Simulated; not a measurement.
# V_Na-V_Cl (+1) in a 54-atom cell of NaCl (Fm-3m), part 2 of 2

Wanted: the geometry of V_Na-V_Cl at charge +1 in NaCl (Fm-3m), and the states that it brings. We take a cell of 54 host atoms with 1 Na and 1 Cl taken out.

Plane-wave PAW DFT, PBEsol; relaxation and single points of a defect supercell at fixed charge in a uniform background.

So far. Step 2 (Geometry, PBEsol): After 100 cycles the residual stands at 0.0064, against 0.028 at cycle 51 and a least value of 0.0031. The cap of 100 cycles in the input ended the loop.

### 4. Single point on the relaxed structure

Level of this step: plane-wave PAW DFT, PBEsol; single point of a charged defect supercell on the structure relaxed with PBEsol; PAW set soft_1.

Defect states can disperse in a cell of this size, so the energy is taken again at a 2×2×2 shifted mesh, on the relaxed structure. This run also reports how far each state near the gap is spread, and the spin density at the nuclei.

The sampling is now a 2×2×2 shifted mesh.

Contents of qp1_M1.point/input.yaml:

```yaml
crystal:
  checkpoint: "../qp1_M1.relax_smeared.run"
  host: checkpoint
total_charge: 1
basis:
  ecutwfc: 420
  xc_grid: 2
hamiltonian:
  xc: pbesol
  pseudopotentials: { kind: paw, paw: { folder: soft_1 }, xc_functional: pbe }
kpoints:
  mp_grid: { grid: [2, 2, 2], shift: [0.5, 0.5, 0.5] }
magnetization:
  spin_polarized: true
  initial_magnetization: 1
  spin_locking: { lock_magnetization: hard }
scf:
  occupations: { method: fermi_dirac, width: 0.01 }
  max_iter: 100
output:
  forces: true
  eigenvalues: true
  charged_corrections:
    epsilon: 2.56
    static_epsilon: 6.02
    defect_position: [0.583333, 0.583333, 0.416667]
  eigenstates: { localisation: true }
  populations: true
  efg: {}
checkpoint:
  read: "../qp1_M1.relax_smeared.run"
  write: "../qp1_M1.point.run"
  compress: false
  write_wavefunctions: false
  write_every: 100000
```

Command:

```
dft run input.yaml --threads 4 --pin off --max-ram 7536MiB --backend cpu --events-out ev --progress --plain --runs-dir out
```

Numbers of over 12 decimals in the logs are rounded to 6 here.

The program printed:

```text
[...]
crystal.checkpoint: the structure is that of <dir>, a `relax` run, at its step 5: its result, under pbesol at a charge of 1 e; 52 atoms read, 0 with a starting moment; crystal.structure_sha256 for this input is
[...]
Crystal: 52 atoms, lattice volume = 1186.628 Å³
Basis set: ecut = 420 eV, 23289 PW (Γ), exchange–correlation on 160×160×160 points (8 copies of the dense FFT grid, shifted against one another)
Bands: 260, of which v1, the nominal top of the filled ones, is band 208 counted from 1 (207 counted from 0)
Symmetry: 1 space group operations
[...]
k-points: 4 of 8 (time reversal used)
[...]
Stability of the state it starts from, as read at its close in the collinear treatment: not read negative (Ritz values of 1 − χ₀K, real part plus size of imaginary part, from 1.1 to 1.1, by its mixing steps under no symmetry); [...]
Starting moments: Σ|m| = 1 μB on 52 of 52 sites; this step starts from the density that it was given
[...]
iter 1 solved again at ethr=6.60e-6 eV; its pass at ethr=3.10e-3 eV (dr2=2.74e-2 eV) is discarded
SCF iter   1: F=—  HF=-66047.212991 eV  |F-HF|=—  |Δ(HF+E_count)|=         —  Δρ=9.80e-4 (↑1.53e-4 ↓9.80e-4)  dr2=2.83e-2  dr2_m=2.71e-3  M=1.000 μB ∫|m|=1.031 μB  β_m=0.30  ethr=6.60e-6  ⟨swp⟩=11.4  Hψ=15034  notcnv=0
[...]
spin=Collinear: Kerker preconditioning applied to the charge; magnetization (m = ρ↑ − ρ↓) channel mixes plain (no charge-response kernel on spin).
SCF iter   2: F=—  HF=-66047.211692 eV  |F-HF|=—  |Δ(HF+E_count)|=   1.30e-3  Δρ=5.36e-4 (↑1.24e-4 ↓5.36e-4)  dr2=6.20e-3  dr2_m=8.12e-4  M=1.000 μB ∫|m|=1.030 μB  β_m=0.36  ethr=6.60e-6  ⟨swp⟩=1.0  Hψ=2080  notcnv=0
[...]
SCF iter  16: F=-66047.211616 eV  HF=-66047.211616 eV  |F-HF|=6.94e-9  |Δ(HF+E_count)|=  6.11e-10  Δρ=3.96e-7 (↑1.06e-7 ↓3.96e-7)  dr2=9.11e-9  dr2_m=3.70e-10  M=1.000 μB ∫|m|=1.029 μB  ethr=6.61e-12  ⟨swp⟩=2.8  Hψ=3077  notcnv=0
SCF 1 converged in 16 iterations: F = -66047.211616 eV  dr2 = 9.11e-9
[...]
SCF converged after 16 iterations
[...]
Magnetization: 1.0000 μB (208.0000 up, 207.0000 down)
Absolute magnetization: 1.0292 μB (∫|ρ↑−ρ↓|, with the PAW one-centre terms)
[...]
Per-site moments (μB) at R_I (Å): [(0.00085183, 1.126782), (0.038217, 1.153271), (-5.341996136843084e-5, 1.152273), [... 49 left out ...]
Free energy (F): -66047.211616 eV
[...]
Internal energy: -66047.202609 eV  (E = F + TS)
E sigma→0 (E₀):  -66047.207113 eV
Entropy (-TS):   -0.009007 eV (-0.173 meV/atom)
Fermi energy:    0.841539 (↑ 3.350908, ↓ 0.841348) eV
[...]
--- Forces (eV/Å), atoms counted from 1 ---
  atom   1  Na    -0.00778613    -0.00734563     0.00351850
  atom   2  Cl    -0.00405142    -0.00419329    -0.00363553
  [... 26 atoms left out ...]
  atom  29  Cl     0.00166494     0.00189659     0.00114319
  [... 1 atom left out ...]
  atom  31  Cl    -0.00500184     0.01284310     0.00198109
  atom  32  Na    -0.00068009     0.00359500    -0.00989094
  atom  33  Cl    -0.01167213    -0.00473808     0.00175050
  atom  34  Na     0.00271248     0.00237524    -0.00260188
  [... 4 atoms left out ...]
  atom  39  Cl    -0.00089207    -0.00346501     0.00326986
  [... 3 atoms left out ...]
  atom  43  Cl     0.01237619    -0.00491276     0.00206450
  atom  44  Na     0.00442201    -0.00093176    -0.01008932
  atom  45  Cl    -0.00459741    -0.01124881     0.00152721
  atom  46  Na     0.00286848     0.00346907    -0.00211045
  [... 6 atoms left out ...]
  max |Σ_I F_I| component: 2.48e-5 eV/Å
--- PAW observables at the nuclei: V_zz in 10²¹ V/m², potentials from the cell's mean, atoms counted from 1 ---
  [... 56 lines on atoms farther from the defect left out ...]
  atom  29  Cl V_zz =    -0.879997   η = 0.2148   by run symmetry: allowed
            electrostatic potential = -1772.187506 V   contact ρ = 24195.896408 e/Å³   contact ρ_s (e/Å³): all electrons +0.001309, valence +0.006316
  [... 2 lines on atoms farther from the defect left out ...]
  atom  31  Cl V_zz =    +2.010798   η = 0.5711   by run symmetry: allowed
[...]
atom  32  Na V_zz =    +0.658427   η = 0.2592   by run symmetry: allowed
[...]
atom  33  Cl V_zz =    +2.147232   η = 0.5371   by run symmetry: allowed
[...]
atom  34  Na V_zz =    +0.673277   η = 0.1692   by run symmetry: allowed
[...]
atom  39  Cl V_zz =    -0.696887   η = 0.8018   by run symmetry: allowed
[...]
atom  43  Cl V_zz =    +2.006933   η = 0.5722   by run symmetry: allowed
[...]
atom  44  Na V_zz =    +0.657903   η = 0.2627   by run symmetry: allowed
[...]
atom  45  Cl V_zz =    +2.146582   η = 0.5355   by run symmetry: allowed
[...]
atom  46  Na V_zz =    +0.673748   η = 0.1681   by run symmetry: allowed
[...]
--- Charged-cell corrections in eV (Makov–Payne, q = +1.000 e, ε = 2.560 of the electrons, 6.020 with the ions) ---
[...]
E_corr1          = +0.767273  (monopole, q²α_M/2εL)
  F Makov-Payne    = n/a  (the rows are of the electrons' constant alone; dft place-levels tells what screens the charge)
[...]
--- Band table (eV; the first three rows and the last of 8) ---
[...]
[... further k-points left out ...]
--- Löwdin populations: 52 sites ---
  site symbol       q [e]    m [muB]
     0     Na      8.3164    -0.0011
     1     Cl      7.6136     0.0444
  [... 26 atoms left out ...]
    28     Cl      7.6364     0.0121
  [... 1 atom left out ...]
    30     Cl      7.5892     0.0920
    31     Na      8.2908    -0.0005
    32     Cl      7.5832     0.1006
    33     Na      8.2907    -0.0006
  [... 4 atoms left out ...]
    38     Cl      7.6387     0.0086
  [... 3 atoms left out ...]
    42     Cl      7.5892     0.0919
    43     Na      8.2909    -0.0005
    44     Cl      7.5832     0.1006
    45     Na      8.2907    -0.0006
  [... 6 atoms left out ...]
  spilling = 0.002329 (of n_electrons = 415.000000)
```

It took 4.1 min on 4 threads of Arm Neoverse V2, shared host; peak memory 5.6 GiB.

Under PBEsol at a 2×2×2 shifted mesh the largest force component on this structure is 0.01 eV/Å.

States next to the filling edge at the first k-point, on the run's own zero (eigenstates.tsv). The participation number counts the atoms that a state is spread over, of 52; bands count from 0.

| spin | band | energy (eV) | occupation | participation | largest share on | share |
| --- | --- | --- | --- | --- | --- | --- |
| down | 200 | 0.667 | 1.00 | 19.5 | Cl49 | 0.10 |
| down | 201 | 0.670 | 1.00 | 14.9 | Cl35 | 0.13 |
| down | 202 | 0.703 | 1.00 | 19.2 | Cl35 | 0.09 |
| down | 203 | 0.708 | 1.00 | 23.0 | Cl52 | 0.07 |
| down | 204 | 0.748 | 1.00 | 11.3 | Cl49 | 0.20 |
| down | 205 | 0.828 | 0.79 | 8.0 | Cl31 | 0.19 |
| down | 206 | 0.860 | 0.13 | 17.3 | Cl33 | 0.11 |
| down | 207 | 0.870 | 0.06 | 11.2 | Cl49 | 0.23 |
| down | 208 | 5.904 | 0.00 | 30.9 | Na28 | 0.07 |
| down | 209 | 6.905 | 0.00 | 27.2 | Na28 | 0.08 |
| down | 210 | 7.454 | 0.00 | 48.1 | Na34 | 0.03 |
| up | 202 | 0.667 | 1.00 | 20.0 | Cl35 | 0.09 |
| up | 203 | 0.668 | 1.00 | 22.8 | Cl43 | 0.08 |
| up | 204 | 0.683 | 1.00 | 22.5 | Cl52 | 0.08 |
| up | 205 | 0.725 | 1.00 | 10.4 | Cl31 | 0.16 |
| up | 206 | 0.795 | 1.00 | 25.4 | Cl49 | 0.07 |
| up | 207 | 0.797 | 1.00 | 24.4 | Cl45 | 0.07 |
| up | 208 | 5.899 | 0.00 | 31.0 | Na28 | 0.07 |
| up | 209 | 6.899 | 0.00 | 27.2 | Na28 | 0.08 |
| up | 210 | 7.448 | 0.00 | 48.1 | Na34 | 0.03 |
| up | 211 | 7.783 | 0.00 | 38.0 | Na34 | 0.05 |
| up | 212 | 7.831 | 0.00 | 45.0 | Na28 | 0.05 |

Löwdin populations of the atoms near the centre, and their excess over far atoms of the same element, which can also hold differences between inequivalent host sites (the log counts sites from 0):

| atom | distance from the centre (Å) | electrons | excess |
| --- | --- | --- | --- |
| Cl45 | 3.20 | 7.583 | -0.040 |
| Cl43 | 3.20 | 7.589 | -0.034 |
| Cl33 | 3.20 | 7.583 | -0.040 |
| Cl31 | 3.21 | 7.589 | -0.034 |
| Na46 | 3.29 | 8.291 | -0.020 |
| Na44 | 3.30 | 8.291 | -0.020 |
| Na34 | 3.30 | 8.291 | -0.020 |
| Na32 | 3.31 | 8.291 | -0.020 |

The largest moments in the atoms' spheres: Cl49 0.14, Cl33 0.08, Cl45 0.08, Cl31 0.08, Cl43 0.08, Cl2 0.04 μB.

Isotropic hyperfine couplings from the contact spin densities (Fermi contact term with core polarisation, no dipolar part), the largest:

| atom | isotope | distance from the centre (Å) | contact spin density (e/Å³) | A (MHz) |
| --- | --- | --- | --- | --- |
| Cl49 | 35Cl | 4.22 | 0.0435 | 2.8 |
| Na1 | 23Na | 6.98 | -0.0101 | -1.8 |
| Cl33 | 35Cl | 3.20 | 0.0260 | 1.7 |
| Cl45 | 35Cl | 3.20 | 0.0260 | 1.7 |
| Na15 | 23Na | 4.99 | -0.00867 | -1.5 |
| Na38 | 23Na | 4.99 | -0.00867 | -1.5 |
| Cl31 | 35Cl | 3.21 | 0.0231 | 1.5 |
| Cl43 | 35Cl | 3.20 | 0.0231 | 1.5 |
| Na13 | 23Na | 4.97 | -0.00846 | -1.5 |
| Na36 | 23Na | 4.98 | -0.00846 | -1.5 |

### 5. One more run at this charge

The first relaxation is repeated from another random start, with a change in its input.

Contents of qp1_M1.try0/input.yaml:

```yaml
crystal:
  lattice:
    - [0.0, 2.80096063, 2.80096063]
    - [2.80096063, 0.0, 2.80096063]
    - [2.80096063, 2.80096063, 0.0]
  atoms:
    - { symbol: Na, position: [0.0, 0.0, 0.0] }
    - { symbol: Cl, position: [0.5, 0.5, 0.5] }
  supercell: [3, 3, 3]
  defects: [{ vacancy: 50 }, { vacancy: 27 }]
total_charge: 1
basis:
  ecutwfc: 420
  xc_grid: 2
hamiltonian:
  xc: pbesol
  pseudopotentials: { kind: paw, paw: { folder: soft_1 }, xc_functional: pbe }
kpoints:
  mp_grid: { grid: [1, 1, 1], shift: [0.25, 0.25, 0.25] }
magnetization:
  spin_polarized: true
  initial_magnetization: 1
scf:
  occupations: { method: fermi_dirac, width: 0.01 }
  max_iter: 100
output:
  forces: true
  charged_corrections:
    epsilon: 2.56
    static_epsilon: 6.02
    defect_position: [0.583333, 0.583333, 0.416667]
relax:
  f_tol: 0.02
  max_steps: 40
  random_displacement: { amplitude: 0.05, seed: 703 }
```

The program printed:

```text
[...]
Crystal: 52 atoms, lattice volume = 1186.628 Å³
Basis set: ecut = 420 eV, 23289 PW (Γ), exchange–correlation on 160×160×160 points (8 copies of the dense FFT grid, shifted against one another)
Bands: 260, of which v1, the nominal top of the filled ones, is band 208 counted from 1 (207 counted from 0)
Symmetry: 1 space group operations
k-points: 1
[...]
Starting moments: Σ|m| = 1 μB on 52 of 52 sites
[...]
SCF iter   1: F=—  HF=-66076.294322 eV  |F-HF|=—  |Δ(HF+E_count)|=         —  Δρ=4.06e-2 (↑3.71e-2 ↓4.06e-2)  dr2=6.25e1  dr2_m=2.12e-1  M=1.000 μB ∫|m|=1.046 μB  β_m=1.00  ethr=3.10e-3  ⟨swp⟩=6.0  Hψ=1906  notcnv=0  defer=72
[...]
SCF iter  14: F=—  HF=-66046.488206 eV  |F-HF|=—  |Δ(HF+E_count)|=   1.11e-3  Δρ=2.36e-3 (↑1.15e-3 ↓2.36e-3)  dr2=3.11e-1  dr2_m=1.31e-2  M=1.000 μB ∫|m|=1.042 μB  β_m=0.30  ethr=4.93e-5  ⟨swp⟩=1.0  Hψ=424  notcnv=0  defer=96
[...]
spin-set hold released at iteration 14 (site moments contracting): the magnetisation degrees of freedom join the quasi-Newton model from the next iteration; the mixer history was flushed
SCF iter  15: F=—  HF=-66046.519171 eV  |F-HF|=—  |Δ(HF+E_count)|=   3.10e-2  Δρ=6.53e-3 (↑7.54e-4 ↓6.53e-3)  dr2=1.32e0  dr2_m=1.31e-1  M=0.945 μB ∫|m|=1.026 μB  β_m=0.14  ethr=4.93e-5  ⟨swp⟩=3.0  Hψ=571  notcnv=0  defer=96  recentre
[...]
SCF iter  32: F=-66046.483219 eV  HF=-66046.483219 eV  |F-HF|=3.68e-8  |Δ(HF+E_count)|=   1.40e-7  Δρ=2.04e-6 (↑3.35e-7 ↓2.04e-6)  dr2=1.17e-7  dr2_m=1.29e-8  M=1.000 μB ∫|m|=1.033 μB  ethr=1.74e-10  ⟨swp⟩=2.0  Hψ=698  notcnv=0
SCF 1 converged in 32 iterations: F = -66046.483219 eV  dr2 = 1.17e-7
[...]
relax step   1: F+E_penalty+E_count = -66046.48321946 eV  Δ(F+E_penalty+E_count) = +0.000e0 eV  max|allowed force component| = 5.259e-1 eV/Å  Δτ_max = 0.0000 Å  (32 SCF iters, dr2 threshold 1.00e-5 eV, accepted)
[...]
relax step   2: F+E_penalty+E_count = -66046.92821766 eV  Δ(F+E_penalty+E_count) = -4.450e-1 eV  max|allowed force component| = 1.172e-1 eV/Å  Δτ_max = 0.1971 Å  (18 SCF iters, dr2 threshold 1.73e-5 eV, accepted)
[...]
relax step   4: F+E_penalty+E_count = -66046.98365972 eV  Δ(F+E_penalty+E_count) = -4.207e-3 eV  max|allowed force component| = 8.383e-3 eV/Å  Δτ_max = 0.0375 Å  (17 SCF iters, accepted)
[...]
SCF converged after 17 iterations
Magnetization: 0.9979 μB (207.9989 up, 207.0011 down)
Absolute magnetization: 1.0325 μB (∫|ρ↑−ρ↓|, with the PAW one-centre terms)
[...]
Per-site moments (μB) at R_I (Å): [(0.000815241, 1.127045), (0.040024, 1.153307), (-3.0055669632944136e-5, 1.152280), [... 49 left out ...]
Free energy (F): -66046.983660 eV
[...]
Internal energy: -66046.967494 eV  (E = F + TS)
E sigma→0 (E₀):  -66046.975577 eV
Entropy (-TS):   -0.016166 eV (-0.311 meV/atom)
Fermi energy:    0.882156 eV
[...]
--- Forces (eV/Å), atoms counted from 1 ---
  atom   1  Na     0.00276901     0.00000711     0.00422094
  atom   2  Cl    -0.00166128    -0.00045442     0.00115806
  [... 23 atoms left out ...]
  atom  26  Cl     0.00090586    -0.00086715    -0.00064051
  [... 4 atoms left out ...]
  atom  31  Cl     0.00173768    -0.00085968    -0.00046761
  atom  32  Na    -0.00149051    -0.00087280     0.00599933
  atom  33  Cl    -0.00304509     0.00108352    -0.00281385
  atom  34  Na    -0.00180587    -0.00007710     0.00350668
  [... 8 atoms left out ...]
  atom  43  Cl     0.00031745     0.00231379     0.00069326
  atom  44  Na    -0.00324196    -0.00125104     0.00181297
  atom  45  Cl    -0.00055913    -0.00119990    -0.00150804
  atom  46  Na    -0.00059205    -0.00229807     0.00452909
  [... 1 atom left out ...]
  atom  48  Na     0.00143990     0.00320409    -0.00332275
  [... 4 atoms left out ...]
  max |Σ_I F_I| component: 1.68e-5 eV/Å
--- Charged-cell corrections in eV (Makov–Payne, q = +1.000 e, ε = 6.020) ---
[...]
E_corr1          = +0.326282  (monopole, q²α_M/2εL)
[...]
--- Band table (eV) ---
[...]
--- The result so far, ahead of a search for a lower minimum behind the relaxation; the run's own can be another ---
--- Relaxed structure (4 steps of the walk, 4 accepted, 0 SCFs on fresh bases) ---
  F+E_penalty+E_count = -66046.98365972 eV   max|allowed force component| = 8.383e-3 eV/Å
  atoms:
    - { symbol: Na, position: [-0.001152, -0.000675, 0.001546] }
    - { symbol: Cl, position: [0.166945, 0.167638, 0.166067] }
    [... 23 atoms left out ...]
    - { symbol: Cl, position: [0.500511, 0.501047, 0.170697] }
    [... 4 atoms left out ...]
    - { symbol: Cl, position: [0.492186, 0.838122, 0.162542] }
    - { symbol: Na, position: [0.323667, 0.682105, 0.318233] }
    - { symbol: Cl, position: [0.492631, 0.838036, 0.507219] }
    - { symbol: Na, position: [0.323256, 0.681706, 0.675952] }
    [... 8 atoms left out ...]
    - { symbol: Cl, position: [0.837570, 0.492687, 0.162437] }
    - { symbol: Na, position: [0.681551, 0.324314, 0.318214] }
    - { symbol: Cl, position: [0.837277, 0.493542, 0.507062] }
    - { symbol: Na, position: [0.681118, 0.323923, 0.675922] }
    [... 1 atom left out ...]
    - { symbol: Na, position: [0.667666, 0.668371, 0.001222] }
    [... 56 atoms left out ...]
```

It took 4.7 min on 4 threads; peak memory 3 GiB; 19 min of CPU time.

The change under test: free moment. Keys that steer the run, such as step limits, occupations and the start, can differ too, as the input shows.

Step by step:

| step | energy less that of the first step (eV) | largest force component (eV/Å) |
| --- | --- | --- |
| 1 | 0.0000 | 0.5259 |
| 2 | -0.4450 | 0.1172 |
| 3 | -0.4962 | 0.0405 |
| 4 | -0.5004 | 0.0084 |

The atoms that moved most (Å, from the sites as typed, ahead of the random displacement, the mean shift of all atoms taken out):

| atom | dx | dy | dz | length |
| --- | --- | --- | --- | --- |
| Na32 | 0.001 | -0.205 | 0.042 | 0.209 |
| Na44 | -0.205 | 0.001 | 0.043 | 0.209 |
| Na28 | 0.002 | 0.003 | -0.208 | 0.208 |
| Na34 | 0.202 | -0.004 | 0.036 | 0.206 |
| Na46 | -0.003 | 0.202 | 0.036 | 0.206 |
| Cl43 | -0.099 | 0.003 | -0.032 | 0.104 |
| Cl10 | -0.001 | 0.064 | 0.080 | 0.103 |
| Cl33 | 0.098 | 0.002 | -0.029 | 0.102 |

With the change (free moment) the relaxation ends 0.000 eV above the first, level with it.

From the caveats of place-levels on the PBEsol run of this state at a 2×2×2 shifted mesh, each cut to its opening words:

- charge +1 (1 μB): it parts from the run at its places by a charge that spreads by about 2.4 Å along one vector (1.7 Å or more is wide), by its potential at epsilon 2.56, taken [...]
- charge +1 (1 μB): a band-filling correction moves a carrier to the host's band edge, which changes its energy by -0.144 eV
- charge +1 (1 μB): its alignment with the host at atomic sites is doubtful: the cell is too small to show whether the defect's potential has decayed: take a larger one
- charge +1 (1 μB): the far atoms show a dipole or second moment of the defect's charge, for which the correction takes or leaves out 0.302 eV: further moments aren't read, and [...]

The relaxation ends 9.6 meV an atom lower than the displaced start, with a largest force component of 0.0084 eV/Å.

### 6. What came out

| Quantity | Value |
| --- | --- |
| charge | +1 |
| total moment | 1.00 μB, locked in the input |
| energy gained in the first finished relaxation of this state as set up | 0.48 eV, from the randomly displaced start |
| largest displacement from the ideal sites | 0.21 Å |
| atoms nearest to the centre | Cl 3.20, Cl 3.20, Cl 3.20, Cl 3.21, Na 3.29, Na 3.30, Na 3.30, Na 3.31 Å |
| states at the filling edge | filled in part |
| largest moment in an atom's sphere | 0.14 μB on Cl49 |

What this shows: At charge +1 the cell relaxes by 0.48 eV from its start (a figure that depends in part on that start) in its first finished relaxation; after the last one (PBEsol) atoms stand up to 0.21 Å from the ideal sites. place-levels (PBEsol) holds charge +1 at 1 μB, and puts (+1/0) at 0.00 eV (with band filling) above the valence top, with a gap of 5.01 eV. The energy fell by 0.484 eV from the randomly displaced start; against the sites as typed, Na44 ends farthest off, by 0.21 Å, once the mean shift is taken out. Against a neutral run at the same places, place-levels reads the difference in charge as wide (2.41 Å where it is widest against the cell, wide from 1.68 Å); the carrier so read can be that of either run. Under PBEsol at a 2×2×2 shifted mesh, some levels at the filling edge are filled in part, under a smearing of 0.01 eV. Under PBEsol at a 2×2×2 shifted mesh, the place-levels run that reads this state adds a band-filling term of -0.14 eV, which it does where it finds carriers beyond a band edge of the host. Under PBEsol the spin or a carrier reads as spread out; as far as it is, those hyperfine couplings shrink as the cell grows and aren't those of a centre alone. With the change (free moment) the relaxation ends 0.000 eV above the first, level with it. Fixed occupations did not converge here, and a width of 0.01 eV did. Limits: PBEsol makes the gap too small and tends to spread out bound carriers.

[Logs are printed without paths, hosts, clocks, repeated set-up lines and the standing remarks that a program may print on its own settings, such as how far it seeks lower states.]

[Hosts, paths, dates, database ids (printed as entryN), source tags and the programs' standing remarks are cut or masked in the printed files.]

[A defect's name tells the site on which it was built; relaxed atoms can leave that site.]

[For some hosts the program warned that the k-mesh of the response run may be too coarse for force constants and the static dielectric constant; such warnings are not shown here.]
